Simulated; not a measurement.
# LaCoPO: parallel and opposed starts

Aim: find out whether LaCoPO carries moments, and which collinear order costs least.

Main program and level: unnamed code; PBE; plane-wave spin-polarised DFT, collinear, PAW, self-consistent single point; PAW set soft_1.

The experiments to compare with:

For LaCoPO, 1111-type tetragonal (powder; value independent of pressure up to 10 kbar, 5 K), “Common effect of chemical and external pressures on the magnetic properties of RECoPO (RE = La, Pr)” (2012, arxiv:1212.5087) gives, by SQUID dc magnetization: moment (ordered moment per Co) 0.3 ± 0.02 μB [estimated from powder magnetization curves in applied field; weakly itinerant …].

In doubt: warnings of the run leave room for a lower electronic state (step 3), so energies may not be the lowest and differences between runs may mislead.

**1. Set-up**

The structure is tetragonal, space group P4/nmm (No. 129). Conventional cell: a = 3.991 Å, b = 3.991 Å, c = 8.265 Å, α = 90.00°, β = 90.00°, γ = 90.00°. Nearest to La lie 4 O at 2.36 Å. Nearest to Co lie 4 P at 2.22 Å. P has 4 Co at 2.22 Å nearest. Nearest to O lie 4 La at 2.36 Å. Farther neighbours and most contacts between anions are not listed.

**2. Order 1, typed as ferro ++**

The first start has every moment pointing the same way.

The input, input.yaml:

```yaml
crystal:
  lattice:
    - [3.991256, 0.0, 0.0]
    - [0.0, 3.991256, 0.0]
    - [0.0, 0.0, 8.264926]
  atoms:
    - { symbol: La, position: [0.0, 0.5, 0.846868] }
    - { symbol: La, position: [0.5, 0.0, 0.153132] }
    - { symbol: Co, position: [0.5, 0.5, 0.5], spin: 2.0 }
    - { symbol: Co, position: [0.0, 0.0, 0.5], spin: 2.0 }
    - { symbol: P, position: [0.5, 0.0, 0.618369] }
    - { symbol: P, position: [0.0, 0.5, 0.381631] }
    - { symbol: O, position: [0.0, 0.0, 0.0] }
    - { symbol: O, position: [0.5, 0.5, 0.0] }
magnetization:
  spin_polarized: true
kpoints:
  mp_grid: { grid: [8, 8, 4] }
hamiltonian:
  xc: pbe
  pseudopotentials: { kind: paw, paw: { folder: soft_1 } }
scf:
  occupations: { method: fermi_dirac, width: 0.05 }
  lower_state_search: "off"
checkpoint:
  write: ground.run
  compress: false
  write_wavefunctions: false
  write_every: 100000
```

Run with:

```sh
$ dft run input.yaml --threads 4 --pin off --max-ram 15360MiB --backend cpu --events-out ev --progress --plain --runs-dir out
```

Numbers of over 12 decimals in the logs are rounded to 6 here.

Output:

```text
Engine: dft, x86_64-unknown-linux-gnu
Pseudopotentials: kind: paw
Pseudopotential: La, paw, valence charge 11, recommended cutoff 420 eV (normal), soft_1/La.paw
Pseudopotential: Co, paw, valence charge 17, recommended cutoff 420 eV (normal), soft_1/Co.paw
Pseudopotential: P, paw, valence charge 5, recommended cutoff 420 eV (normal), soft_1/P.paw
Pseudopotential: O, paw, valence charge 6, recommended cutoff 420 eV (normal), soft_1/O.paw
Functional definition: PBE
  parameter kappa = 0.804
  parameter beta = 0.066725
  exchange = pbe_x(kappa = kappa, mu = beta*pi^2/3)
  correlation = pbe_c(beta = beta)
Crystal: 8 atoms, lattice volume = 131.661 Å³
Basis set: ecut = 420 eV, 2595 PW (Γ)
Bands: 50, of which v1, the nominal top of the filled ones, is band 39 counted from 1 (38 counted from 0)
Symmetry: 16 space group operations
Space group: P4/nmm (ITA 129), of the structure as read, at distance tolerance 5.1e-5 Å
Magnetic group: BNS 129.411 (UNI 1071), of the structure as read, at distance tolerance 5.1e-5 Å
k-points: 45 of 256
Non-local potential: La, projectors of the file, l = 0: 3, l = 1: 2, l = 2: 2, l = 3: 3
Non-local potential: Co, projectors of the file, l = 0: 3, l = 1: 2, l = 2: 3, l = 3: 1
Non-local potential: P, projectors of the file, l = 0: 2, l = 1: 2, l = 2: 1
Non-local potential: O, projectors of the file, l = 0: 2, l = 1: 2, l = 2: 1
PAW form: soft (Blöchl's): semilocal exchange-correlation on the pseudo side does not see the compensation charge
PAW one-centre angular grid: La, 590 points (default); XC on 64 Gauss nodes
PAW one-centre angular grid: Co, 590 points (default); XC on 64 Gauss nodes
PAW one-centre angular grid: P, 110 points (default); XC on 64 Gauss nodes
PAW one-centre angular grid: O, 110 points (default); XC on 64 Gauss nodes
Initial density: superposition of atomic densities (chi_scale 0.1, normalization cell, long waves kept (reshape's long-wave potential 0.58 eV rms))
Starting moments: Σ|m| = 4 μB on 2 of 8 sites
Initial wavefunctions: pseudopotential atomic-orbital guess
Functional: x = pbe(κ = 0.804, μ = 0.219515), c = pbe(β = 0.066725)
SCF iter   1: F=—  HF=-25412.225975 eV  |F-HF|=—  |Δ(HF+E_count)|=         —  Δρ=1.39e-1 (↑4.70e-2 ↓1.39e-1)  dr2=5.58e1  dr2_m=5.95e0  M=1.177 μB ∫|m|=1.345 μB  β_m=0.30  ethr=3.10e-3  ⟨swp⟩=7.7  Hψ=21008  notcnv=0  defer=2
preconditioner: auto → Kerker (q_TF=auto, 2.500 Å⁻¹)  [metal: Δε(μ)=0.005 eV  Ē_g=9.249 eV  σ=0.050 eV  W_gap=0.03  n_scr=38 (ndim 8)  ℏωp=24.6 eV  f_vac=0.000  D(μ)=7.98/eV (n_scr^D=76)]
spin=Collinear: Kerker preconditioning applied to the charge; magnetization (m = ρ↑ − ρ↓) channel mixes plain (no charge-response kernel on spin).
SCF iter   2: F=—  HF=-25411.284122 eV  |F-HF|=—  |Δ(HF+E_count)|=   9.42e-1  Δρ=6.84e-2 (↑6.84e-2 ↓2.56e-2)  dr2=6.91e0  dr2_m=9.86e-1  M=1.840 μB ∫|m|=2.098 μB  β_m=0.30  ethr=3.10e-3  ⟨swp⟩=4.3  Hψ=11320  notcnv=0  defer=269
SCF iter   3: F=—  HF=-25410.456273 eV  |F-HF|=—  |Δ(HF+E_count)|=   8.28e-1  Δρ=4.39e-2 (↑1.96e-2 ↓4.39e-2)  dr2=4.52e0  dr2_m=1.01e0  M=1.551 μB ∫|m|=1.723 μB  β_m=0.30  ethr=3.10e-3  ⟨swp⟩=3.6  Hψ=9979  notcnv=0  defer=259
SCF iter   4: F=—  HF=-25410.267468 eV  |F-HF|=—  |Δ(HF+E_count)|=   1.89e-1  Δρ=2.90e-2 (↑1.75e-2 ↓2.90e-2)  dr2=2.47e0  dr2_m=5.61e-1  M=1.516 μB ∫|m|=1.679 μB  β_m=0.30  ethr=3.10e-3  ⟨swp⟩=2.1  Hψ=5573  notcnv=0  defer=272
SCF iter   5: F=—  HF=-25409.962391 eV  |F-HF|=—  |Δ(HF+E_count)|=   3.05e-1  Δρ=2.02e-2 (↑2.02e-2 ↓1.41e-2)  dr2=5.23e-1  dr2_m=3.02e-1  M=1.481 μB ∫|m|=1.657 μB  β_m=0.30  ethr=3.10e-3  ⟨swp⟩=3.9  Hψ=7850  notcnv=0  defer=301
SCF iter   6: F=—  HF=-25409.975733 eV  |F-HF|=—  |Δ(HF+E_count)|=   1.33e-2  Δρ=1.58e-2 (↑1.58e-2 ↓1.14e-2)  dr2=3.04e-1  dr2_m=2.04e-1  M=1.427 μB ∫|m|=1.596 μB  β_m=0.30  ethr=6.71e-4  ⟨swp⟩=2.9  Hψ=5758  notcnv=0  defer=321
SCF iter   7: F=—  HF=-25409.948771 eV  |F-HF|=—  |Δ(HF+E_count)|=   2.70e-2  Δρ=1.14e-2 (↑1.14e-2 ↓1.03e-2)  dr2=5.75e-2  dr2_m=1.30e-1  M=1.390 μB ∫|m|=1.555 μB  β_m=0.30  ethr=3.90e-4  ⟨swp⟩=5.0  Hψ=7893  notcnv=0  defer=321
Mixer restart at iter 7: flushing history
spin-set hold released at iteration 7 (site moments contracting): the magnetisation degrees of freedom join the quasi-Newton model from the next iteration; the mixer history was flushed
SCF iter   8: F=—  HF=-25409.954717 eV  |F-HF|=—  |Δ(HF+E_count)|=   5.95e-3  Δρ=9.68e-3 (↑7.82e-3 ↓9.68e-3)  dr2=4.00e-2  dr2_m=8.70e-2  M=1.367 μB ∫|m|=1.511 μB  β_m=0.65  ethr=7.38e-5  ⟨swp⟩=2.4  Hψ=6020  notcnv=0  defer=312
SCF iter   9: F=—  HF=-25410.000153 eV  |F-HF|=—  |Δ(HF+E_count)|=   4.54e-2  Δρ=1.08e-2 (↑1.08e-2 ↓5.99e-3)  dr2=2.72e-1  dr2_m=7.31e-3  M=1.297 μB ∫|m|=1.411 μB  β_m=0.51  ethr=5.12e-5  ⟨swp⟩=3.7  Hψ=9091  notcnv=0  defer=312
SCF iter  10: F=—  HF=-25409.972836 eV  |F-HF|=—  |Δ(HF+E_count)|=   2.73e-2  Δρ=4.20e-3 (↑1.25e-3 ↓4.20e-3)  dr2=4.63e-2  dr2_m=2.84e-3  M=1.241 μB ∫|m|=1.327 μB  β_m=0.49  ethr=5.12e-5  ⟨swp⟩=3.0  Hψ=9294  notcnv=0  defer=310
SCF iter  11: F=—  HF=-25409.969654 eV  |F-HF|=—  |Δ(HF+E_count)|=   3.18e-3  Δρ=1.20e-3 (↑5.86e-4 ↓1.20e-3)  dr2=9.88e-3  dr2_m=2.18e-4  M=1.232 μB ∫|m|=1.311 μB  β_m=0.55  ethr=5.12e-5  ⟨swp⟩=1.9  Hψ=5433  notcnv=0  defer=305
SCF iter  12: F=—  HF=-25409.969058 eV  |F-HF|=—  |Δ(HF+E_count)|=   5.97e-4  Δρ=3.53e-4 (↑2.70e-4 ↓3.53e-4)  dr2=1.86e-3  dr2_m=1.23e-5  M=1.231 μB ∫|m|=1.306 μB  β_m=0.78  ethr=1.27e-5  ⟨swp⟩=2.0  Hψ=4945  notcnv=0  defer=305
SCF iter  13: F=—  HF=-25409.968760 eV  |F-HF|=—  |Δ(HF+E_count)|=   2.97e-4  Δρ=2.97e-4 (↑1.53e-4 ↓2.97e-4)  dr2=7.22e-4  dr2_m=8.78e-6  M=1.232 μB ∫|m|=1.305 μB  β_m=0.77  ethr=2.38e-6  ⟨swp⟩=2.1  Hψ=5693  notcnv=0  defer=305
SCF iter  14: F=—  HF=-25409.968728 eV  |F-HF|=—  |Δ(HF+E_count)|=   3.19e-5  Δρ=4.29e-4 (↑3.82e-4 ↓4.29e-4)  dr2=8.59e-4  dr2_m=1.11e-6  M=1.228 μB ∫|m|=1.301 μB  β_m=0.89  ethr=9.25e-7  ⟨swp⟩=2.3  Hψ=5835  notcnv=0  defer=305
SCF iter  15: F=—  HF=-25409.968660 eV  |F-HF|=—  |Δ(HF+E_count)|=   6.82e-5  Δρ=1.11e-4 (↑1.66e-5 ↓1.11e-4)  dr2=1.25e-5  dr2_m=3.81e-6  M=1.230 μB ∫|m|=1.304 μB  β_m=0.94  ethr=9.25e-7  ⟨swp⟩=2.0  Hψ=5000  notcnv=0  defer=305
SCF iter  16: F=—  HF=-25409.968664 eV  |F-HF|=—  |Δ(HF+E_count)|=   3.65e-6  Δρ=3.37e-5 (↑7.11e-6 ↓3.37e-5)  dr2=1.49e-6  dr2_m=3.04e-7  M=1.231 μB ∫|m|=1.305 μB  β_m=0.97  ethr=1.61e-8  ⟨swp⟩=2.1  Hψ=6410  notcnv=0  defer=305
SCF iter  17: F=—  HF=-25409.968664 eV  |F-HF|=—  |Δ(HF+E_count)|=   6.77e-8  Δρ=6.26e-6 (↑6.26e-6 ↓5.37e-6)  dr2=1.11e-7  dr2_m=7.71e-9  M=1.231 μB ∫|m|=1.306 μB  β_m=0.89  ethr=1.91e-9  ⟨swp⟩=2.0  Hψ=6008  notcnv=0  defer=305
SCF iter  18: F=-25409.968664 eV  HF=-25409.968664 eV  |F-HF|=4.40e-9  |Δ(HF+E_count)|=   1.09e-8  Δρ=1.19e-6 (↑1.19e-6 ↓1.10e-6)  dr2=7.89e-9  dr2_m=7.45e-11  M=1.231 μB ∫|m|=1.305 μB  ethr=1.28e-10  ⟨swp⟩=3.0  Hψ=10053  notcnv=0
SCF 1 converged in 18 iterations: F = -25409.968664 eV  dr2 = 7.89e-9
  greatest PAW one-centre occupation: 1.001 electrons in one spin orbital (limit 2), on the Co atom at site 3 (counted from 0), in its partial waves of l = 1
SCF converged after 18 iterations
Magnetization: 1.2311 μB (39.6156 up, 38.3844 down)
Absolute magnetization: 1.3065 μB (∫|ρ↑−ρ↓|, with the PAW one-centre terms)
Spin contamination: 0.0324 ħ² per cell (⟨S²⟩ above its minimum at these occupations)
Per-site moments (μB) at R_I (Å): [(0.000588973, 0.974787), (0.000588973, 0.974787), (0.599755, 0.916792), (0.599755, 0.916792), (0.00488199, 0.916792), (0.00488199, 0.916792), (0.000214399, 0.974787), (0.000214399, 0.974787)]
Free energy (F): -25409.968664 eV
Harris-Foulkes:  -25409.968664 eV  (|F-HF|=4.40e-9)
Internal energy: -25409.945387 eV  (E = F + TS)
E sigma→0 (E₀):  -25409.957025 eV
Entropy (-TS):   -0.023277 eV (-2.910 meV/atom)
Fermi energy:    12.288784 eV
--- Per-component energies (eV) ---
  E_band       = -669.526232
  E_kinetic    = 1444.146839
  E_local      = -10248.964924  (includes V_loc(G=0)·N_el)
  E_nonlocal   = 1219.854374
  E_hartree    = 4564.174453
  E_xc         = -764.081316
  E_vxc        = -838.718676  (∫ρ·V_xc dr)
  E_paw        = -15427.315829  (= ΣΔE_a)
  E_vpaw       = -1374.202144  (= ΣTr[D̂ρ^β])
  E_aug_tail   = 0.001493  (compensation charges beyond the density's cutoff)
  E_ewald      = -6197.760477
  E_smearing   = -0.023277  (= −TS)
  E_closure    = 0.000000  (closes the sum)
  Σ components = -25409.968664   (vs F -25409.968664, Δ=0.00e0)
```

The job ended after 8.4 s (4 threads of Intel Xeon 6975P-C (Granite Rapids), shared host; peak memory 0.82 GiB; 30 s of CPU time).

The column dr2 measures how far the density is from self-consistency, as an energy; F and HF (Harris–Foulkes) agree once it is small.

Site moment by atom:

```
atom  site moment (μB)
 La1             0.001
 La2             0.001
 Co3             0.600
 Co4             0.600
  P5             0.005
  P6             0.005
  O7             0.000
  O8             0.000
```

The run ends ferromagnetic, with moments up to 0.600 μB.

**3. Start 2: antiferro +−**

Now an order with opposed moments, at the same cutoff and smearing.

input.yaml, as its differences from that of step 2:

```diff
@@ -9,3 +9,3 @@
     - { symbol: Co, position: [0.5, 0.5, 0.5], spin: 2.0 }
-    - { symbol: Co, position: [0.0, 0.0, 0.5], spin: 2.0 }
+    - { symbol: Co, position: [0.0, 0.0, 0.5], spin: -2.0 }
     - { symbol: P, position: [0.5, 0.0, 0.618369] }
```

Output:

```text
[...]
Crystal: 8 atoms, lattice volume = 131.661 Å³
Basis set: ecut = 420 eV, 2595 PW (Γ)
Bands: 50, of which v1, the nominal top of the filled ones, is band 39 counted from 1 (38 counted from 0)
Symmetry: 8 space group operations
[...]
k-points: 45 of 256 (time reversal used)
[...]
Starting moments: Σ|m| = 4 μB on 2 of 8 sites
Starting magnetic order: antiferromagnet; an inversion exchanges its spin sublattices: spin-degenerate at every k-point
[...]
SCF iter   1: F=—  HF=-25412.238841 eV  |F-HF|=—  |Δ(HF+E_count)|=         —  Δρ=1.05e-1 (↑1.05e-1 ↓1.05e-1)  dr2=5.70e1  dr2_m=6.16e0  M=-0.000 μB ∫|m|=1.281 μB  β_m=0.30  ethr=3.10e-3  ⟨swp⟩=7.4  Hψ=21153  notcnv=0
[...]
SCF iter  35: F=-25409.926272 eV  HF=-25409.926272 eV  |F-HF|=8.40e-10  |Δ(HF+E_count)|=  4.87e-10  Δρ=4.99e-7 (↑4.99e-7 ↓4.95e-7)  dr2=8.86e-10  dr2_m=6.34e-11  M=0.000 μB ∫|m|=0.000 μB  ethr=1.17e-12  ⟨swp⟩=1.1  Hψ=11761  notcnv=0
WARN: the starting moments were not kept: the SCF closed with an absolute magnetisation of 2.5e-5 μB, where they sum to 4 μB in size (2 sites). That is at most 0.1 of that sum. Measured as dr2_m measures the in/out step, that magnetisation stands 7.4e-10 eV from none, at or under the dr2_threshold of 1.0e-7 eV: it is no larger than a step whose dr2_m would equal this threshold. The system may hold no moment; this SCF [...]
The SCF converged. Along the directions that its mixing steps explored, a Ritz value of the dielectric operator 1 − χ₀K read negative at each of the last 4 readings (its real part and the size of its imaginary part sum to between -0.43 and -0.39).
SCF 1 converged in 35 iterations: F = -25409.926272 eV  dr2 = 8.86e-10
[...]
No search for a lower state was made along the close's negative reading: the deck asks for none (scf.lower_state_search: off) (following: asked_to_warn; scf.lower_state_search in the input reference).
SCF converged after 35 iterations
Magnetization: 0.0000 μB (39.0000 up, 39.0000 down)
Absolute magnetization: 0.0000 μB (∫|ρ↑−ρ↓|, with the PAW one-centre terms)
[...]
Per-site moments (μB) at R_I (Å): [(3.512333722747351e-9, 0.974787), (3.5123337090763405e-9, 0.974787), (1.5264957738832748e-5, 0.916792), (7.545292891429113e-6, 0.916792), (1.1712812019715768e-7, 0.916792), (1.1712812040493772e-7, 0.916792), (1.7930930676519217e-8, 0.974787), (-1.4860874444772782e-9, 0.974787)]
Free energy (F): -25409.926272 eV
[...]
Internal energy: -25409.887129 eV  (E = F + TS)
E sigma→0 (E₀):  -25409.906701 eV
Entropy (-TS):   -0.039143 eV (-4.893 meV/atom)
Fermi energy:    12.243312 eV
[...]
```

Elapsed: 20 s, on 4 threads; peak memory 0.76 GiB; 79 s of CPU time.

The site moment vanishes on all atoms.

The run ends non-magnetic by the rule used here (no moment over 0.15 μB; the largest is 0.000), 5.30 meV an atom above the first run in free energy.

**4. Energies of the orders**

Lowest of the starts tried; no proof of the ground state; «order kept» is no where a typed moment turned over or fell under 0.15 μB. Ranking, by row:

```
 typed order    final state  order kept  energy over the lowest (meV an atom)  energy (meV a magnetic atom)  largest moment (μB)  net moment (μB a cell)  atoms
    ferro ++  ferromagnetic         yes                                     0                             0                  0.6                   1.231      8
antiferro +-   non-magnetic          no                                 5.299                          21.2                    0                       0      8
```

**5. What came out**

| Item | Value |
| --- | --- |
| lowest state found | ferromagnetic (typed ferro ++) |
| largest site moment in that state | 0.600 μB |
| net moment a cell in that state | 1.23 μB |
| next state | non-magnetic, 21.2 meV a magnetic atom higher |

In words: Of the runs that finished, the ferromagnetic state from the start «ferro ++» lies lowest, with moments up to 0.600 μB, 21 meV a magnetic atom below the next, a non-magnetic state. That difference is the free energy gained by forming the moments at this smearing; at zero width it is larger. 1 of 2 starts lost or turned typed moments, so their energies belong to the state reached, not the one typed. A coupling run on the lowest state with moments reads a negative rotation (-0.013 meV a cell at q = (0.00, 0.00, -0.50) of its cell, a point of a coarse mesh), so another order, collinear or not, may lie lower; for orders in the ranking the self-consistent energies outweigh this reading. These are free energies at a smearing of 0.05 eV; extrapolated to zero width the step to the next state is 25.2 meV a magnetic atom.

**Limits.** Only free energies at a smearing of 0.05 eV are compared; with states at the Fermi level the differences shift at zero width. Only 2 distinct end states were reached, which is no proof of the ground state: further patterns and wavevectors are not in the ranking. Computed site moments are spin alone, and a bulk measurement is set against the net moment of the parallel state; measured ones hold the orbital part as well. The cell is a computed entry of a database, at its computed volume; whether it is the phase that this substance takes at low temperature was not checked, so the results belong to this structure alone. The program's own search for lower states was off in the run that this rests on. This state has no gap, for one spin at least. Whether the real crystal is a metal was not checked: correlation or a distortion that this level or cell lacks can open a gap in such compounds.

Computed beside measured:

| quantity | measured | PBE |
| --- | --- | --- |
| moment (net of the parallel state, a Co) (μB) | 0.3 | 0.62 (+105.2 %) |

Measured values from arxiv:1212.5087 (2012).

Verdict: The moment is off by +105.2 %. No cell relaxation is part of this session.

[Logs and program files are shortened in this print: banners, set-up blocks, solver, clock and traceback lines can be left out without a mark of their own.]

[Logs are printed without paths, hosts, clocks, repeated set-up lines and the standing remarks that a program may print on its own settings, such as how far it seeks lower states.]

[Hosts, paths, dates, database ids (printed as entryN), source tags and the programs' standing remarks are cut or masked in the printed files.]

[Where a cell is said to come from a database of computed structures, the database is the Materials Project.]
